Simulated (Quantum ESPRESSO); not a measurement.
# ZnS (F-43m): functionals and potentials for phonons, part 4 of 5

Wanted: the same phonon run on ZnS (F-43m) at several levels.

Quantum ESPRESSO 7.5; DFT LDA, scalar-relativistic, plane waves, PseudoDojo norm-conserving pseudopotentials.

So far, mean static dielectric tensor (ions relaxed, fixed cell): step 6 (zone-centre analysis) 9.02; step 11 (PBE PseudoDojo norm-conserving, cell volume +8.8 %) 9.59.

The database entry behind the starting cell differs from later determinations by our own check (about 0.1 % short), so it need not match the best structure at ambient conditions.

## 15. Linear response at Γ, vdW-DF-cx, GBRV ultrasoft

Level of this step: DFT vdW-DF-cx, scalar-relativistic, plane waves, GBRV ultrasoft pseudopotentials (Quantum ESPRESSO).

It starts from a fresh copy of the ground state of step 14.

The input, ph.in:

```
phonons
&INPUTPH
  prefix = 'x'
  outdir = './tmp'
  fildyn = 'g.dyn'
  tr2_ph = 1.0d-18
  epsil  = .true.
/
0.000000000000 0.000000000000 0.000000000000
```

Launch:

```
OMP_NUM_THREADS=1 mpirun -n 4 ph.x -nk 4 -in ph.in > ph.out
```

The program printed:

```text
[banners, grids, parts of the stress and lines that vanish by symmetry left out]
[banner, memory and clock lines left out]
Program PHONON v.7.5

[...]
Exchange-correlation= VDW-DF-CX
                           (   1   4  27   0   1   0   0)
[...]
kinetic-energy cut-off    =      45.0000  Ry
     charge density cut-off    =     270.0000  Ry
     convergence threshold     =      1.0E-18
[...]
Exchange-correlation= VDW-DF-CX
                           (   1   4  27   0   1   0   0)
[...]
q = (   0.0000000   0.0000000   0.0000000 )
     25 Sym.Ops. (with q -> -q+G )
     G cutoff =  351.6754  (  19579 G-vectors)     FFT grid: ( 40, 40, 40)
     G cutoff =  234.4503  (  10777 G-vectors)  smooth grid: ( 32, 32, 32)
     number of k points=    29
[...]
Mode symmetry, T_d (-43m)  point group:
[...]
Dielectric constant
[...]
End of electric fields calculation
          Dielectric constant in cartesian axis
[...]
Ey  (        0.00000        1.97667       -0.00000 )
      Ez  (        0.00000       -0.00000        1.97667 )
           atom    2  S     Mean Z*:       -1.99680
      Ex  (       -1.99680       -0.00000       -0.00000 )
      Ey  (        0.00000       -1.99680       -0.00000 )
      Ez  (       -0.00000       -0.00000       -1.99680 )
          Effective charges Sum: Mean:       -0.02012
[...]
Effective charges (d Force / dE) in cartesian axis with asr applied:
           atom    1  Zn    Mean Z*:        1.98674
[...]
atom    2  S     Mean Z*:       -1.98674
[...]
q = (    0.000000000   0.000000000   0.000000000 )
[...]
freq (    1) =       1.151071 [THz] =      38.395610 [cm-1]
     freq (    2) =       1.151071 [THz] =      38.395610 [cm-1]
     freq (    3) =       1.151071 [THz] =      38.395610 [cm-1]
     freq (    4) =       8.381945 [THz] =     279.591599 [cm-1]
     freq (    5) =       8.381945 [THz] =     279.591599 [cm-1]
     freq (    6) =       8.381945 [THz] =     279.591599 [cm-1]
[...]
Mode symmetry, T_d (-43m)  point group:
     freq (   1-   3) =         38.4  [cm-1]   --> T_2  G_15 P_4   I+R
     freq (   4-   6) =        279.6  [cm-1]   --> T_2  G_15 P_4   I+R
```

It took 2.2 min on 4 MPI ranks of Arm Neoverse V1, shared host.

Numbers from this step:

```
miss of the charge sum rule                                       : 0.02013 e
largest acoustic frequency at the zone centre before the sum rule : 38.4 cm⁻¹
highest optical zone-centre mode (no LO-TO term)                  : 279.6 cm⁻¹
lowest optical zone-centre mode                                   : 279.6 cm⁻¹
mean high-frequency dielectric constant                           : 6.219
largest Born charge in size (third of the trace)                  : 1.997 e
```

Born charge (rows field, columns displacement), before the sum rule (e), principal values of the symmetric part by kind of site:

```
atom  atoms with these values    low  middle   high   mean
 Zn1                        1   1.98    1.98   1.98   1.98
  S2                        1  -2.00   -2.00  -2.00  -2.00
```

In full for S2:

```
-2.00  0.00  0.00
 0.00 -2.00  0.00
 0.00  0.00 -2.00
```

The acoustic modes at Γ come out as far as 38.4 cm⁻¹ from zero, where they should vanish, a sizeable error of basis and grid or of the response kernel of this functional; the Born charges miss their sum rule by 0.020 e, which is fair.

## 16. Zone-centre analysis, vdW-DF-cx, GBRV ultrasoft

The input, dynmat.in:

```
&INPUT
  fildyn = 'g.dyn'
  asr    = 'simple'
  fileig = 'dynmat.eig'
  lperm  = .true.
/
```

Launch:

```
dynmat.x -in dynmat.in > dynmat.out
```

The program printed:

```text
[banners, grids, parts of the stress and lines that vanish by symmetry left out]
[banner, memory and clock lines left out]
Program DYNMAT v.7.5

     Reading Dynamical Matrix from file g.dyn
     ...Force constants read
     ...epsilon and Z* read
     A direction for q was not specified:TO-LO splitting will be absent

     Polarizability (A^3 units)
     multiply by 0.364995 for Clausius-Mossotti correction
        16.047109   -0.000000   -0.000000
        -0.000000   16.047109    0.000000
[...]
IR activities are in (D/A)^2/amu units

# mode   [cm-1]    [THz]      IR
    1      0.00    0.0000    0.0000
    2      0.00    0.0000    0.0000
    3      0.00    0.0000    0.0000
    4    277.33    8.3142    4.2333
    5    277.33    8.3142    4.2333
    6    277.33    8.3142    4.2333

Electronic dielectric permittivity tensor (relative, adimensional)
[...]
... with zone-center polar mode contributions
[...]
0.000000    9.257631    0.000000
         0.000000    0.000000    9.257631
```

Wall time 0.45 s (1 thread).

Read from the output:

```yaml
highest_optical_zone_centre_mode_no_lo_to_term: 277.3 cm⁻¹
lowest_optical_zone_centre_mode: 277.3 cm⁻¹
mean_static_dielectric_constant: 9.258
```

Unit eigenvectors of the mass-weighted matrix after the sum rule; no LO-TO term. The modes at Γ (shares of kinetic energy by element, %):

```
mode  frequency (cm⁻¹)  symmetry  Zn %  S %
   1               0.0  acoustic    67   33
   2               0.0  acoustic    67   33
   3               0.0  acoustic    67   33
   4             277.3        T2    33   67
   5             277.3        T2    33   67
   6             277.3        T2    33   67
```

With vdW-DF-cx and GBRV ultrasoft the highest optical mode lies at 277 cm⁻¹, -4.8 % from the first level, in a cell 4.0 % larger.

## 17. Check by a frozen phonon, vdW-DF-cx, GBRV ultrasoft

The atoms are moved along one mode, by 0.015 Å at most in any Cartesian component, and the restoring forces give its frequency without the response code: a check of the response kernel of this functional.

The input, frozen.in:

```
&CONTROL
  calculation = 'scf'
  prefix      = 'x'
  outdir      = './tmp'
  pseudo_dir  = './pseudo'
  tprnfor     = .true.
/
&SYSTEM
  ibrav       = 0
  nat         = 2
  ntyp        = 2
  ecutwfc     = 45.0
  ecutrho     = 270.0
  input_dft   = 'vdw-df-cx'
  occupations = 'fixed'
  nbnd        = 15
/
&ELECTRONS
  conv_thr         = 1.0d-11
  mixing_beta      = 0.7
  electron_maxstep = 100
/
ATOMIC_SPECIES
 Zn     65.3800  Zn.upf
 S      32.0600  S.upf
CELL_PARAMETERS angstrom
    -2.683212889    0.000000000    2.683212889
     0.000000000    2.683212889    2.683212889
    -2.683212889    2.683212889    0.000000000
ATOMIC_POSITIONS crystal
 Zn     0.251370685   0.248629315   0.251370685
 S     -0.002795157   0.002795157  -0.002795157
K_POINTS automatic
 8 8 8 0 0 0
```

Launch:

```
OMP_NUM_THREADS=1 mpirun -n 4 pw.x -nk 4 -in frozen.in > frozen.out
```

The program printed:

```text
[banners, grids, parts of the stress and lines that vanish by symmetry left out]
[banner, memory and clock lines left out]
Program PWSCF v.7.5

[...]
Exchange-correlation= VDW-DF-CX
                           (   1   4  27   0   1   0   0)
[...]
kinetic-energy cutoff     =      45.0000  Ry
     charge density cutoff     =     270.0000  Ry
     scf convergence threshold =      1.0E-11
[...]
Exchange-correlation= VDW-DF-CX
                           (   1   4  27   0   1   0   0)
[...]
4 Sym. Ops. (no inversion) found
[...]
number of k points=    95
[...]
End of self-consistent calculation
[...]
highest occupied, lowest unoccupied level (ev):     6.9888    9.0246
!    total energy              =    -485.28844634 Ry
[...]
convergence has been achieved in  11 iterations
[...]
atom    1 type  1   force =     0.00530796   -0.00000000    0.00000000
     atom    2 type  2   force =    -0.00530796    0.00000000   -0.00000000
     Total force =     0.007507     Total SCF correction =     0.000000

     XML data file, charge density, pseudopotentials, collected wavefunctions
```

Run time: 25 s. Hardware: 4 MPI ranks.

Read from the output:

| Property | Result |
| --- | --- |
| gap on the k-mesh | 2.036 eV |
| frequency from the forces | 277.8 cm⁻¹ |
| frequency from linear response | 277.3 cm⁻¹ |

The forces give 277.8 cm⁻¹ against 277.3 cm⁻¹ from linear response after the sum rule and 279.6 cm⁻¹ before it.

## 18. Relaxation, PBE+D3(BJ), GBRV ultrasoft

The potential files stay those of the level before.

This step: DFT PBE+D3(BJ), scalar-relativistic, plane waves, GBRV ultrasoft pseudopotentials (Quantum ESPRESSO 7.5).

The input, relax.in:

```
&CONTROL
  calculation   = 'vc-relax'
  prefix        = 'x'
  outdir        = './tmp'
  pseudo_dir    = './pseudo'
  tprnfor       = .true.
  tstress       = .true.
  forc_conv_thr = 2.0d-05
  etot_conv_thr = 1.0d-07
  nstep         = 40
/
&SYSTEM
  ibrav           = 0
  nat             = 2
  ntyp            = 2
  ecutwfc         = 54
  ecutrho         = 324.0
  occupations     = 'fixed'
  nbnd            = 15
  vdw_corr        = 'grimme-d3'
  dftd3_version   = 4
  dftd3_threebody = .false.
/
&ELECTRONS
  conv_thr         = 1.0d-11
  mixing_beta      = 0.7
  electron_maxstep = 100
/
&IONS
/
&CELL
  press_conv_thr = 0.2
/
ATOMIC_SPECIES
 Zn     65.3800  Zn.upf
 S      32.0600  S.upf
CELL_PARAMETERS angstrom
    -2.648769944    0.000000000    2.648769944
     0.000000000    2.648769944    2.648769944
    -2.648769944    2.648769944    0.000000000
ATOMIC_POSITIONS crystal
 Zn     0.250000000   0.250000000   0.250000000
 S      0.000000000   0.000000000   0.000000000
K_POINTS automatic
 8 8 8 0 0 0
```

Launch:

```
OMP_NUM_THREADS=1 mpirun -n 4 pw.x -nk 4 -in relax.in > relax.out
```

The program printed:

```text
[banners, grids, parts of the stress and lines that vanish by symmetry left out]
[banner, memory and clock lines left out]
Program PWSCF v.7.5

[...]
kinetic-energy cutoff     =      54.0000  Ry
     charge density cutoff     =     324.0000  Ry
     scf convergence threshold =      1.0E-11
[...]
energy convergence thresh.=      1.0E-07
     force convergence thresh. =      2.0E-05
     press convergence thresh. =      2.0E-01
     Exchange-correlation=  SLA  PW   PBX  PBC
                           (   1   4   3   4   0   0   0)
[...]
24 Sym. Ops. (no inversion) found
[...]
number of k points=    29
[...]
End of self-consistent calculation
[...]
highest occupied, lowest unoccupied level (ev):     7.6109    9.9779
!    total energy              =    -485.81619094 Ry
[...]
convergence has been achieved in  10 iterations
[...]
kinetic-energy cutoff     =      54.0000  Ry
     charge density cutoff     =     324.0000  Ry
     scf convergence threshold =      1.0E-13
[...]
press convergence thresh. =      2.0E-01
     Exchange-correlation=  SLA  PW   PBX  PBC
                           (   1   4   3   4   0   0   0)
[...]
24 Sym. Ops. (no inversion) found
[...]
number of k points=    29
[...]
End of self-consistent calculation
[...]
highest occupied, lowest unoccupied level (ev):     6.9857    9.1639
!    total energy              =    -485.81765071 Ry
[...]
convergence has been achieved in  13 iterations
[...]
atom    1 type  1   force =    -0.00000000    0.00000000   -0.00000000
     atom    2 type  2   force =     0.00000000   -0.00000000    0.00000000
     Total force =     0.000000     Total SCF correction =     0.000000
[...]
total   stress  (Ry/bohr**3)                   (kbar)     P=        0.74
[...]
XML data file, charge density, pseudopotentials, collected wavefunctions
```

The job ended after 32 s (4 MPI ranks).

Relaxation path:

```csv
step,energy less that of the first step (eV),largest force (eV/Å),pressure (GPa),volume (Å³)
1,0.0000,0.0000,3.71,37.17
2,-0.0125,0.0000,1.99,37.87
3,-0.0180,0.0000,0.28,38.66
4,-0.0181,0.0000,0.01,38.79
5,-0.0181,0.0000,0.00,38.80
6,-0.0199,0.0000,0.07,38.80
```

```csv
"conventional cell, symmetrised",before,after,change
a (Å),5.298,5.374,+1.4 %
b (Å),5.298,5.374,+1.4 %
c (Å),5.298,5.374,+1.4 %
volume (Å³/atom),18.58,19.40,+4.4 %
```

Final coordinates:

```xyz
2
Lattice="-2.6869 0.0000 2.6869 0.0000 2.6869 2.6869 -2.6869 2.6869 0.0000" Properties=species:S:1:pos:R:3 pbc="T T T"
Zn   -1.3435    1.3435    1.3435
S     0.0000    0.0000    0.0000
```

This step gave:

| Property | Result |
| --- | --- |
| volume per atom | 19.40 Å³ |
| pressure | 0.074 GPa |
| gap on the k-mesh | 2.178 eV |

The volume changes by +4.4 % from the cell with which this run began.

## 19. Ground state, PBE+D3(BJ), GBRV ultrasoft

The input, scf.in:

```
&CONTROL
  calculation = 'scf'
  prefix      = 'x'
  outdir      = './tmp'
  pseudo_dir  = './pseudo'
  tprnfor     = .true.
  tstress     = .true.
/
&SYSTEM
  ibrav           = 0
  nat             = 2
  ntyp            = 2
  ecutwfc         = 45.0
  ecutrho         = 270.0
  occupations     = 'fixed'
  nbnd            = 15
  vdw_corr        = 'grimme-d3'
  dftd3_version   = 4
  dftd3_threebody = .false.
/
&ELECTRONS
  conv_thr         = 1.0d-12
  mixing_beta      = 0.7
  electron_maxstep = 100
/
ATOMIC_SPECIES
 Zn     65.3800  Zn.upf
 S      32.0600  S.upf
CELL_PARAMETERS angstrom
    -2.686902243    0.000000000    2.686902243
     0.000000000    2.686902243    2.686902243
    -2.686902243    2.686902243    0.000000000
ATOMIC_POSITIONS crystal
 Zn     0.250000000   0.250000000   0.250000000
 S      0.000000000   0.000000000   0.000000000
K_POINTS automatic
 8 8 8 0 0 0
```

Launch:

```
OMP_NUM_THREADS=1 mpirun -n 4 pw.x -nk 4 -in scf.in > scf.out
```

The program printed:

```text
[banners, grids, parts of the stress and lines that vanish by symmetry left out]
[banner, memory and clock lines left out]
Program PWSCF v.7.5

[...]
kinetic-energy cutoff     =      45.0000  Ry
     charge density cutoff     =     270.0000  Ry
     scf convergence threshold =      1.0E-12
[...]
Exchange-correlation=  SLA  PW   PBX  PBC
                           (   1   4   3   4   0   0   0)
[...]
24 Sym. Ops. (no inversion) found
[...]
number of k points=    29
[...]
End of self-consistent calculation
[...]
highest occupied, lowest unoccupied level (ev):     6.9864    9.1638
!    total energy              =    -485.81612465 Ry
[...]
convergence has been achieved in  11 iterations
[...]
atom    1 type  1   force =     0.00000000    0.00000000    0.00000000
     atom    2 type  2   force =     0.00000000    0.00000000    0.00000000
     Total force =     0.000000     Total SCF correction =     0.000000
[...]
total   stress  (Ry/bohr**3)                   (kbar)     P=       -1.22
[...]
XML data file, charge density, pseudopotentials, collected wavefunctions
```

Elapsed: 4.7 s, on 4 MPI ranks.

Read from the output:

```
pressure          : -0.122 GPa
gap on the k-mesh : 2.177 eV
```

## 20. Hessian of the dispersion term, PBE+D3(BJ), GBRV ultrasoft

The dispersion term is no part of the electronic response, so its second derivatives are made apart and read by ph.x.

The input, d3hess.in:

```
&INPUT
  prefix = 'x'
  outdir = './tmp'
  step   = 0.001
/
```

Launch:

```
d3hess.x -in d3hess.in > d3hess.out
```

The program printed:

```text
[banner, memory and clock lines left out]
Program d3hess v.7.5

     ./tmp/x.save/

     IMPORTANT: XC functional enforced from input :
     Exchange-correlation= PBE
                           (   1   4   3   4   0   0   0)
     Any further DFT definition will be discarded
     Please, verify this is what you really want

     G-vector sticks info

     Differentiation step:           0.001000000000
     DFT-D3 version:    4
     DFT-D3 threebody: F
     Using a general (and memory consuming) algorithm for any q

 |G(force)| =   1.0868303568532361E-002  supercell gradient
 |G(force)| =   1.6262546516149031E-008  supercell gradient for atoms in the unit cell
 |G(force)| =   1.6262546516149031E-008  unit cell gradient

     Number of images for CN:    7   7   7

     Number of images for VdW:   17  17  17

     DFT-D3 dispersion forces in the unit cell:
     atom    1 type  1   force =     0.00000001   -0.00000001   -0.00000001
     atom    2 type  2   force =    -0.00000001    0.00000001    0.00000001

     Number of cells replicated along each semiaxis:   17  17  17

     Number of cells used for Hessian allocations:   17  17  17
     Number of cells in the supercell (Hessian):     42875
     Number of atoms in the supercell (Hessian):     85750
     Hessian allocation dimensions:   1543500

     Three body terms in DFT-D3 disabled for Hessian calculation
     Displacement step:    1   1  -1

 |G(force)| =   1.4120848545850304E-002  supercell gradient
 |G(force)| =   8.9349833108118904E-008  supercell gradient for atoms in the unit cell
 |G(force)| =   8.9349833108118904E-008  unit cell gradient
     Displacement step:    1   1   1

 |G(force)| =   1.4121061629025027E-002  supercell gradient
 |G(force)| =   7.8478663085500703E-008  supercell gradient for atoms in the unit cell
 |G(force)| =   7.8478663085500703E-008  unit cell gradient
 |H(unit cell)| =   1.5698694683817448E-007
     Displacement step:    1   2  -1

 |G(force)| =   1.4121061629024982E-002  supercell gradient
 |G(force)| =   7.8478663086367072E-008  supercell gradient for atoms in the unit cell
 |G(force)| =   7.8478663086367072E-008  unit cell gradient
     Displacement step:    1   2   1

 |G(force)| =   1.4120848545850023E-002  supercell gradient
 |G(force)| =   8.9349833106565313E-008  supercell gradient for atoms in the unit cell
 |G(force)| =   8.9349833106565313E-008  unit cell gradient
 |H(unit cell)| =   1.5698694683612011E-007
     Displacement step:    1   3  -1

 |G(force)| =   1.4121061629025126E-002  supercell gradient
 |G(force)| =   7.8478663086167066E-008  supercell gradient for atoms in the unit cell
 |G(force)| =   7.8478663086167066E-008  unit cell gradient
     Displacement step:    1   3   1

 |G(force)| =   1.4120848545850303E-002  supercell gradient
 |G(force)| =   8.9349833107723922E-008  supercell gradient for atoms in the unit cell
 |G(force)| =   8.9349833107723922E-008  unit cell gradient
 |H(unit cell)| =   1.5698694683721059E-007
     Displacement step:    2   1  -1

 |G(force)| =   1.0868766555367348E-002  supercell gradient
 |G(force)| =   1.2302674676763646E-007  supercell gradient for atoms in the unit cell
 |G(force)| =   1.2302674676763646E-007  unit cell gradient
     Displacement step:    2   1   1

 |G(force)| =   1.0868064627300928E-002  supercell gradient
 |G(force)| =   1.3389791678897446E-007  supercell gradient for atoms in the unit cell
 |G(force)| =   1.3389791678897446E-007  unit cell gradient
 |H(unit cell)| =   2.4608311420141682E-007
     Displacement step:    2   2  -1

 |G(force)| =   1.0868064627301046E-002  supercell gradient
 |G(force)| =   1.3389791679075551E-007  supercell gradient for atoms in the unit cell
 |G(force)| =   1.3389791679075551E-007  unit cell gradient
     Displacement step:    2   2   1

 |G(force)| =   1.0868766555367481E-002  supercell gradient
 |G(force)| =   1.2302674676799637E-007  supercell gradient for atoms in the unit cell
 |G(force)| =   1.2302674676799637E-007  unit cell gradient
 |H(unit cell)| =   2.4608311420365839E-007
     Displacement step:    2   3  -1

 |G(force)| =   1.0868064627301123E-002  supercell gradient
 |G(force)| =   1.3389791678489806E-007  supercell gradient for atoms in the unit cell
 |G(force)| =   1.3389791678489806E-007  unit cell gradient
     Displacement step:    2   3   1

 |G(force)| =   1.0868766555367636E-002  supercell gradient
 |G(force)| =   1.2302674676499732E-007  supercell gradient for atoms in the unit cell
 |G(force)| =   1.2302674676499732E-007  unit cell gradient
 |H(unit cell)| =   2.4608311419479874E-007

     Writing Hessian on file: ./tmp/x.hess
```

It took 1.9 s on 1 thread.

(Continued in part 5 of 5.)

[Host names and launcher messages were left out of these logs when they were recorded.]

[Logs are printed without paths, hosts, clocks, repeated set-up lines and the standing remarks that a program may print on its own settings, such as how far it seeks lower states.]

[Hosts, paths, dates, database ids (printed as entryN), source tags and the programs' standing remarks are cut or masked in the printed files.]
